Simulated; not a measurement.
# LaSi3Ir (I4mm): from the cell to its phonons

Task: relax LaSi3Ir (I4mm), then find its harmonic phonons.

Calculated with an electronic-structure code; DFT PBEsol, scalar-relativistic, plane waves, PAW; PAW set soft_1.

## (1) The starting structure

Symmetry: I4mm, No. 107, tetragonal system. The conventional cell has a = 4.278 Å, b = 4.278 Å, c = 9.830 Å, α = 90.00°, β = 90.00°, γ = 90.00°. Nearest to La lie 12 Si at 3.15 to 3.34 Å and 5 Ir at 3.39 Å. Nearest to Si lie 2 Ir at 2.38 Å and 6 Si at 2.60 to 3.03 Å and 4 La at 3.17 to 3.34 Å. Si has 1 Ir at 2.40 Å and 4 Si at 2.60 Å and 4 La at 3.15 Å nearest. Ir has 5 Si at 2.38 to 2.40 Å and 5 La at 3.39 Å nearest. Farther neighbours are not listed.

## (2) Bringing the structure to rest

Harmonic phonons are second derivatives at a point where the forces vanish, and they are wanted at zero stress, so atoms and cell are relaxed first.

input.yaml reads:

```yaml
crystal:
  lattice:
    - [-2.139, 2.139, 4.915]
    - [2.139, -2.139, 4.915]
    - [2.139, 2.139, -4.915]
  atoms:
    - { symbol: La, position: [0.0, 0.0, 0.0] }
    - { symbol: Si, position: [0.7615, 0.2615, 0.5] }
    - { symbol: Si, position: [0.2615, 0.7615, 0.5] }
    - { symbol: Si, position: [0.4112, 0.4112, 0.0] }
    - { symbol: Ir, position: [0.6553, 0.6553, 0.0] }
kpoints:
  mp_grid: { grid: [14, 14, 14] }
hamiltonian:
  xc: pbesol
  pseudopotentials: { kind: paw, paw: { folder: soft_1 }, xc_functional: pbe }
scf:
  occupations: { method: gaussian, width: 0.1 }
output:
  forces: true
  stress: true
  eigenvalues: true
  write_density: true
  write_potential: true
  elf: true
  volumetric_format: npy
relax:
  adjacent_minimum: "off"
  f_tol: 0.005
  max_steps: 80
  cell: { stress_tol: 0.05 }
```

Launch:

```sh
> dft run input.yaml --threads 8 --pin off --max-ram 15360MiB --backend cpu --events-out ev --progress --plain --runs-dir out
```

Numbers of over 12 decimals in the logs are rounded to 6 here.

The log of the run:

```text
Engine: dft, x86_64-unknown-linux-gnu
Pseudopotentials: kind: paw
Pseudopotential: La, paw, valence charge 11, recommended cutoff 420 eV (normal), soft_1/La.paw
Pseudopotential: Si, paw, valence charge 4, recommended cutoff 420 eV (normal), soft_1/Si.paw
Pseudopotential: Ir, paw, valence charge 17, recommended cutoff 420 eV (normal), soft_1/Ir.paw
Functional definition: PBEsol
  exchange = pbesol_x
  correlation = pbesol_c
Crystal: 5 atoms, lattice volume = 89.951 Å³
Basis set: ecut = 420 eV, 1753 PW (Γ), exchange–correlation on 80×80×80 points (8 copies of the dense FFT grid, shifted against one another)
Bands: 25, of which v1, the nominal top of the filled ones, is band 20 counted from 1 (19 counted from 0)
Symmetry: 8 space group operations
Space group: I4mm (ITA 107), of the structure as read, at distance tolerance 4.5e-5 Å
k-points: 244 of 2744 (time reversal used)
Non-local potential: La, projectors of the file, l = 0: 3, l = 1: 2, l = 2: 2, l = 3: 3
Non-local potential: Si, projectors of the file, l = 0: 2, l = 1: 2, l = 2: 1
Non-local potential: Ir, projectors of the file, l = 0: 3, l = 1: 2, l = 2: 2, l = 3: 1
PAW form: soft (Blöchl's): semilocal exchange-correlation on the pseudo side does not see the compensation charge
PAW frozen core: La, regenerated for the run's functional, and the local potential with it (the file was generated under x = pbe(κ = 0.804, μ = 0.219515), c = pbe(β = 0.066725))
PAW frozen core: Si, regenerated for the run's functional, and the local potential with it (the file was generated under x = pbe(κ = 0.804, μ = 0.219515), c = pbe(β = 0.066725))
PAW frozen core: Ir, regenerated for the run's functional, and the local potential with it (the file was generated under x = pbe(κ = 0.804, μ = 0.219515), c = pbe(β = 0.066725))
PAW one-centre angular grid: La, 590 points (default); XC on 64 Gauss nodes
PAW one-centre angular grid: Si, 110 points (default); XC on 64 Gauss nodes
PAW one-centre angular grid: Ir, 590 points (default); XC on 64 Gauss nodes
Initial density: superposition of atomic densities (chi_scale 0.1, normalization cell, long waves kept (reshape's long-wave potential 0.00 eV rms))
Initial wavefunctions: pseudopotential atomic-orbital guess
Functional: x = pbesol(κ = 0.804, μ = 0.123457), c = pbesol(β = 0.046)
SCF iter   1: F=—  HF=-19833.042891 eV  |F-HF|=—  |Δ(HF+E_count)|=         —  Δρ=8.48e-2  dr2=1.36e1  ethr=3.10e-3  ⟨swp⟩=5.8  Hψ=27122  notcnv=0
preconditioner: auto → Kerker (q_TF=auto, 2.384 Å⁻¹)  [metal: Δε(μ)=0.010 eV  Ē_g=7.605 eV  σ=0.100 eV  W_gap=0.06  n_scr=14 (ndim 8)  ℏωp=21.4 eV  f_vac=0.000  D(μ)=2.04/eV (n_scr^D=10)]
SCF iter   2: F=—  HF=-19831.199894 eV  |F-HF|=—  |Δ(HF+E_count)|=    1.84e0  Δρ=2.65e-2  dr2=1.05e0  ethr=3.10e-3  ⟨swp⟩=5.6  Hψ=18566  notcnv=0  defer=60
[...]
eigensolver tolerance schedule: the retry pair's looser diagonalisation over-reported the residual by 7573.81 of it (diagonalisation noise at an unbounded share of the residual, at the tolerance the schedule requests for it); recorded, not acted on — ethr = c·dr2/N_el stays at c = 1.0e-1
preconditioner: auto → Kerker (q_TF=auto, 2.389 Å⁻¹)  [metal: Δε(μ)=0.011 eV  Ē_g=8.615 eV  σ=0.100 eV  W_gap=0.06  n_scr=14 (ndim 8)  ℏωp=21.6 eV  f_vac=0.000  D(μ)=1.54/eV (n_scr^D=10)]
SCF iter   2: F=—  HF=-19830.975928 eV  |F-HF|=—  |Δ(HF+E_count)|=   4.91e-6  Δρ=6.68e-6  dr2=8.13e-9  ethr=6.63e-11  ⟨swp⟩=3.0  Hψ=13587  notcnv=0
SCF iter   3: F=—  HF=-19830.975928 eV  |F-HF|=—  |Δ(HF+E_count)|=   3.30e-9  Δρ=7.51e-7  dr2=8.37e-10  ethr=2.03e-11  ⟨swp⟩=2.0  Hψ=10912  notcnv=0
SCF iter   4: F=—  HF=-19830.975928 eV  |F-HF|=—  |Δ(HF+E_count)|=  9.82e-11  Δρ=3.00e-7  dr2=8.58e-11  ethr=2.09e-12  ⟨swp⟩=2.0  Hψ=8155  notcnv=0
SCF iter   5: F=-19830.975928 eV  HF=-19830.975928 eV  |F-HF|=7.28e-12  |Δ(HF+E_count)|=    0.00e0  Δρ=9.92e-8  dr2=1.47e-11  ethr=1.00e-12  ⟨swp⟩=6.9  Hψ=30690  notcnv=0
SCF 6 converged in 5 iterations: F = -19830.975928 eV  dr2 = 1.47e-11
relax step   6: F+E_penalty+E_count = -19830.97592804 eV  Δ(F+E_penalty+E_count) = +1.140e-4 eV  max|allowed force component| = 4.528e-3 eV/Å  Δτ_max = 0.0000 Å  P = +0.001 GPa  Ω = 88.817 Å³  stress off target by 5.07e-3 GPa  SCF on the basis re-selected at this cell (its energy is not comparable with the rows above)  (5 SCF iters)
basis re-selected at this cell: Δ(F+E_penalty+E_count) = +1.140e-4 eV, ΔP = +0.000 GPa vs the last step (what re-selecting the basis moved, of the pressure what is left beyond the Pulay correction that the steps carried, after the strain that the cell walked since its last selection, with what the two solves' SCF thresholds leave and, on support functions, any second-order correction that the steps lacked; it is no m [...]
SCF converged after 5 iterations
Free energy (F): -19830.975928 eV
Harris-Foulkes:  -19830.975928 eV  (|F-HF|=7.28e-12)
Internal energy: -19830.968223 eV  (E = F + TS)
E sigma→0 (E₀):  -19830.972076 eV
Entropy (-TS):   -0.007705 eV (-1.541 meV/atom)
Fermi energy:    13.605214 eV
--- Per-component energies (eV) ---
  E_band       = -204.907200
  E_kinetic    = 855.883546
  E_local      = -2492.796455  (includes V_loc(G=0)·N_el)
  E_nonlocal   = 348.906061
  E_hartree    = 998.533809
  E_xc         = -544.016076
  E_vxc        = -551.551662  (∫ρ·V_xc dr)
  E_paw        = -15952.120684  (= ΣΔE_a)
  E_vpaw       = -362.416682  (= ΣTr[D̂ρ^β])
  E_aug_tail   = 0.000479  (compensation charges beyond the density's cutoff)
  E_ewald      = -3045.887970
  E_core_change = 0.529066  (= ΣΔE_core)
  E_smearing   = -0.007705  (= −TS)
  E_closure    = 0.000000  (closes the sum)
  Σ components = -19830.975928   (vs F -19830.975928, Δ=0.00e0)
--- Forces (eV/Å), atoms counted from 1 ---
  atom   1  La     0.00000000     0.00000000    -0.00078987
  atom   2  Si     0.00000000     0.00000000    -0.00092988
  atom   3  Si    -0.00000000    -0.00000000    -0.00092988
  atom   4  Si    -0.00000000     0.00000000     0.00452819
  atom   5  Ir    -0.00000000     0.00000000    -0.00187818
  max |Σ_I F_I| component: 3.70e-7 eV/Å
--- Stress (GPa, compression-positive) ---
       -0.000315       0.000000      -0.000000
        0.000000      -0.000315       0.000000
       -0.000000      -0.000000       0.005070
  P = ⅓ Tr σ = 0.0015 GPa (0.015 kbar)
--- Band table (eV; the first three rows and the last of 244) ---
  k-point 0: bands = [... 16 lower, 10.7997, 11.9200, 11.9200, 13.7039, 13.7039, 14.8220, 15.5451, 15.7822, ... 1 higher]
  k-point 1: bands = [... 16 lower, 10.7353, 11.9720, 12.0722, 13.0927, 13.5942, 14.9324, 15.6134, 15.8548, ... 1 higher]
  k-point 2: bands = [... 16 lower, 10.8541, 11.9737, 12.1305, 12.5554, 13.4276, 15.0246, 15.7474, 15.8534, ... 1 higher]
  k-point 243: bands = [... 16 lower, 11.0857, 11.3313, 13.2253, 14.2752, 14.2752, 15.0359, 15.0647, 15.5724, ... 1 higher]
--- Relaxed structure (5 steps of the walk, 5 accepted, 1 SCFs on fresh bases) ---
  F+E_penalty+E_count = -19830.97592804 eV   max|allowed force component| = 4.528e-3 eV/Å   (the final SCF, on the basis selected at the relaxed cell)
  cell:  # Å, volume = 88.8166 Å³
    - [-2.127011, 2.127011, 4.907891]
    - [2.127011, -2.127011, 4.907891]
    - [2.127011, 2.127011, -4.907891]
  atoms:
    - { symbol: La, position: [-0.00133479, -0.00133479, 0] }
    - { symbol: Si, position: [0.762348, 0.262348, 0.500000] }
    - { symbol: Si, position: [0.262348, 0.762348, 0.500000] }
    - { symbol: Si, position: [0.412477, 0.412477, 0] }
    - { symbol: Ir, position: [0.653661, 0.653661, 0] }
```

Run time: 47 s. Hardware: 8 threads of AMD EPYC 7B13 (Zen 3), shared host; peak memory 0.94 GiB.

Relaxation path:

```
step  energy less that of the first step (eV)  largest force component (eV/Å)  pressure (GPa)  volume (Å³)
   1                                   0.0000                          0.3106           -1.61        89.95
   2                                  -0.0092                          0.1304            0.76        88.37
   3                                  -0.0111                          0.0348            0.07        88.76
   4                                  -0.0112                          0.0166           -0.04        88.82
   5                                  -0.0113                          0.0045            0.00        88.82
  6*                                  -0.0111                          0.0045            0.00        88.82
```

Relaxation steps marked * repeat the geometry before them on a plane-wave basis chosen anew for their cell, so energy and pressure can jump there.

The run keeps the 8 symmetry operations that it works with, so distortions that break them were not tested.

```
conventional cell, symmetrised  before  after  change
                         a (Å)   4.278  4.254  -0.6 %
                         b (Å)   4.278  4.254  -0.6 %
                         c (Å)   9.830  9.816  -0.1 %
              volume (Å³/atom)   17.99  17.76  -1.3 %
```

The atoms that moved most (Å, as changes of fractional coordinates times the final cell):

```
atom     dx     dy      dz  length
 Ir5  0.000  0.000  -0.016   0.016
 La1  0.000  0.000  -0.013   0.013
 Si4  0.000  0.000   0.013   0.013
 Si2  0.000  0.000   0.008   0.008
 Si3  0.000  0.000   0.008   0.008
```

The relaxed structure:

```xyz
5
Lattice="-2.1270 2.1270 4.9079 2.1270 -2.1270 4.9079 2.1270 2.1270 -4.9079" Properties=species:S:1:pos:R:3 pbc="T T T"
La    0.0000    0.0000   -0.0131
Si    0.0000    2.1270    2.5752
Si    2.1270    0.0000    2.5752
Si    0.0000    0.0000    4.0488
Ir    0.0000    0.0000    6.4162
```

Numbers from this step:

```yaml
pressure: 0.001480 GPa
volume_per_atom: 17.76 Å³
gap_on_the_k_mesh: 0 eV
```

Valence density in the ac plane of the conventional cell at fractional y = 0.000, with atoms of La and Si and Ir within 0.2 Å of it. It is the smooth field of the valence electrons, not physical close to the nuclei.

Values in e/Å³, 24 rows by 14 columns, each cell a mean:
```
1.8 1.7 1.4 0.7 0.3 0.1 0.1 0.1 0.1 0.2 0.4 1.1 1.6 1.7
1.5 1.3 0.9 0.4 0.2 0.1 0.1 0.1 0.1 0.2 0.3 0.6 1.1 1.4
0.6 0.5 0.3 0.2 0.2 0.2 0.2 0.3 0.2 0.2 0.2 0.2 0.4 0.6
0.2 0.2 0.2 0.2 0.2 0.3 0.4 0.4 0.4 0.3 0.2 0.2 0.2 0.2
0.2 0.2 0.2 0.3 0.3 0.3 0.3 0.3 0.3 0.4 0.3 0.3 0.2 0.2
0.7 0.6 0.5 0.4 0.5 0.4 0.2 0.2 0.3 0.4 0.5 0.4 0.5 0.7
3.9 2.7 1.2 0.7 0.6 0.5 0.3 0.3 0.4 0.5 0.6 0.8 1.8 3.4
8.8 6.8 3.0 1.0 0.5 0.4 0.4 0.4 0.4 0.5 0.6 1.6 4.7 8.1
9.3 7.2 3.2 0.9 0.4 0.3 0.2 0.2 0.3 0.3 0.5 1.6 5.1 8.5
5.2 3.6 1.5 0.5 0.2 0.2 0.1 0.1 0.1 0.2 0.3 0.8 2.4 4.5
1.1 0.8 0.5 0.3 0.2 0.1 0.1 0.1 0.1 0.1 0.2 0.4 0.6 1.0
0.6 0.5 0.4 0.2 0.1 0.1 0.1 0.1 0.1 0.1 0.2 0.3 0.4 0.6
0.4 0.4 0.4 0.3 0.2 0.1 0.1 0.1 0.1 0.1 0.2 0.3 0.4 0.4
0.2 0.2 0.4 0.3 0.2 0.2 0.1 0.1 0.2 0.2 0.3 0.4 0.3 0.2
0.2 0.3 0.4 0.4 0.3 0.3 0.3 0.3 0.3 0.3 0.3 0.4 0.3 0.2
0.3 0.4 0.4 0.4 0.4 0.4 0.4 0.4 0.4 0.4 0.4 0.4 0.4 0.3
0.3 0.3 0.3 0.3 0.4 0.4 0.3 0.3 0.3 0.4 0.3 0.3 0.3 0.3
0.1 0.2 0.2 0.2 0.3 0.3 0.2 0.1 0.2 0.3 0.3 0.2 0.2 0.2
0.1 0.1 0.1 0.2 0.3 0.3 0.3 0.2 0.3 0.3 0.2 0.2 0.1 0.1
0.1 0.1 0.1 0.1 0.2 0.3 0.3 0.4 0.3 0.3 0.2 0.1 0.1 0.1
0.2 0.2 0.1 0.1 0.1 0.2 0.2 0.2 0.2 0.2 0.1 0.1 0.2 0.2
0.9 0.7 0.4 0.2 0.1 0.1 0.1 0.1 0.1 0.1 0.2 0.3 0.6 0.8
1.7 1.5 1.1 0.5 0.2 0.1 0.1 0.1 0.1 0.1 0.3 0.8 1.3 1.6
1.8 1.7 1.5 0.8 0.3 0.1 0.1 0.1 0.1 0.1 0.4 1.1 1.7 1.8
```
Columns run along a (4.3 Å), rows up along c (9.8 Å), edges of the conventional cell, whose origin can differ from the input's. Atoms in or near the plane, at fractional coordinates: La at (0.00, 0.00), Si at (0.50, 0.76), Si at (0.50, 0.26), Si at (0.00, 0.41), Ir at (0.00, 0.65).

ELF in the ac plane of the conventional cell at fractional y = 0.000, with atoms of La and Si and Ir within 0.2 Å of it. It is the smooth field of the valence electrons, not physical close to the nuclei.

Ten even steps from '_' (0.06) to '@' (0.80), each cell a mean:
```
::**@@%%--__....__..++@@@@==
@@@@%%++..::==++--..--##@@@@
##++--..::**%%%%##==::::==**
::::::--++##%%%%%%##==::::::
----==**##**++++++####++==--
----==##%%**++++++##%%++==--
**++==++%%%%++++##@@##++++++
****++==**%%%%##%%%%++==****
++**++--==**######++--==****
****==----==----====----++**
==========::......--========
######**==::____..--++######
####%%##++--....::==**%%####
++==##%%##**++++++**%%%%++++
==++##@@@@@@@@@@@@@@@@@@**==
++##%%@@@@@@@@@@@@@@@@@@%%**
######%%%%##**++**%%%%######
======++**====++==++**++====
....::==++++==++++++++--::..
____..--++########**==::____
::::....--++******==::....::
@@%%++::__..----::....--##@@
##@@@@**..__________--%%@@%%
__++@@%%--__________++@@%%::
```
Columns run along a (4.3 Å), rows up along c (9.8 Å), edges of the conventional cell, whose origin can differ from the input's. Atoms in or near the plane, at fractional coordinates: La at (0.00, 0.00), Si at (0.50, 0.76), Si at (0.50, 0.26), Si at (0.00, 0.41), Ir at (0.00, 0.65).

Electrostatic potential energy in the ac plane of the conventional cell at fractional y = 0.000, with atoms of La and Si and Ir within 0.2 Å of it. With pseudopotentials it is smooth inside the atoms' cores, unlike the true potential.

Ten even steps from '0' (-40 eV) to '9' (16 eV), each cell a mean:
```
53268999997424
23579999998642
67889999999877
99998765689999
99997434358999
78886368447887
12687434358741
00268766788400
00169999998400
01589999999730
67899999999986
78999999999987
34689999999853
73489999999635
63489999998634
45788766788864
88987434358998
99986368447999
99997434358999
99998766789999
88999999999988
56789999999865
22478999998532
73258999997325
```
Columns run along a (4.3 Å; values clipped at the 3rd and 97th percentile), rows up along c (9.8 Å), edges of the conventional cell, whose origin can differ from the input's. Atoms in or near the plane, at fractional coordinates: La at (0.00, 0.00), Si at (0.50, 0.76), Si at (0.50, 0.26), Si at (0.00, 0.41), Ir at (0.00, 0.65).

In this step the volume went from 17.99 to 17.76 Å³/atom.

## (3) Relaxing to small forces for the phonons

Phonons need a cell at rest on their own settings, so the relaxation is repeated with tight tolerances on forces and stress on the k mesh and occupations of the first response run.

input.yaml reads:

```yaml
crystal:
  lattice:
    - [-2.1270110458, 2.1270110458, 4.9078907646]
    - [2.1270110458, -2.1270110458, 4.9078907646]
    - [2.1270110458, 2.1270110458, -4.9078907646]
  atoms:
    - { symbol: La, position: [-0.0013347896, -0.0013347896, 0.0] }
    - { symbol: Si, position: [0.7623482802, 0.2623482802, 0.5] }
    - { symbol: Si, position: [0.2623482802, 0.7623482802, 0.5] }
    - { symbol: Si, position: [0.4124771017, 0.4124771017, 0.0] }
    - { symbol: Ir, position: [0.6536611276, 0.6536611276, 0.0] }
kpoints:
  mp_grid: { grid: [16, 16, 16] }
hamiltonian:
  xc: pbesol
  pseudopotentials: { kind: paw, paw: { folder: soft_1 }, xc_functional: pbe }
scf:
  occupations: { method: methfessel_paxton, width: 0.2 }
output:
  forces: true
  stress: true
  eigenvalues: true
relax:
  adjacent_minimum: "off"
  f_tol: 0.001
  max_steps: 60
  cell: { stress_tol: 0.01 }
```

The log of the run:

```text
[...]
Crystal: 5 atoms, lattice volume = 88.817 Å³
Basis set: ecut = 420 eV, 1713 PW (Γ), exchange–correlation on 80×80×80 points (8 copies of the dense FFT grid, shifted against one another)
Bands: 25, of which v1, the nominal top of the filled ones, is band 20 counted from 1 (19 counted from 0)
Symmetry: 8 space group operations
[...]
k-points: 349 of 4096 (time reversal used)
[...]
cell:  # Å, volume = 88.8129 Å³
    - [-2.127148, 2.127148, 4.907053]
    - [2.127148, -2.127148, 4.907053]
    - [2.127148, 2.127148, -4.907053]
  atoms:
    - { symbol: La, position: [-0.00130187, -0.00130187, 0] }
    - { symbol: Si, position: [0.762345, 0.262345, 0.5] }
    - { symbol: Si, position: [0.262345, 0.762345, 0.5] }
    - { symbol: Si, position: [0.412463, 0.412463, 0] }
    - { symbol: Ir, position: [0.653650, 0.653650, 0] }
[key lines of the parts left out:]
SCF converged after 5 iterations
Free energy (F): -19830.972594 eV
Fermi energy:    13.612512 eV
P = ⅓ Tr σ = 0.0000 GPa (0.000 kbar)
```

Wall time 39 s (8 threads); peak memory 1.1 GiB; 4.9 min of CPU time.

Little changed from the start: no atom moved by 0.005 Å and no cell edge by 0.1 %.

This step gave:

```yaml
pressure: 3.43e-5 GPa
```

The largest force component left is 0.48 meV/Å and the pressure is 0.000 GPa, within the tolerances set. The cell now holds 17.76 Å³/atom.

(Part 1 of 2 ends here.)

[Logs are printed without paths, hosts, clocks, repeated set-up lines and the standing remarks that a program may print on its own settings, such as how far it seeks lower states.]

[Hosts, paths, dates, database ids (printed as entryN), source tags and the programs' standing remarks are cut or masked in the printed files.]
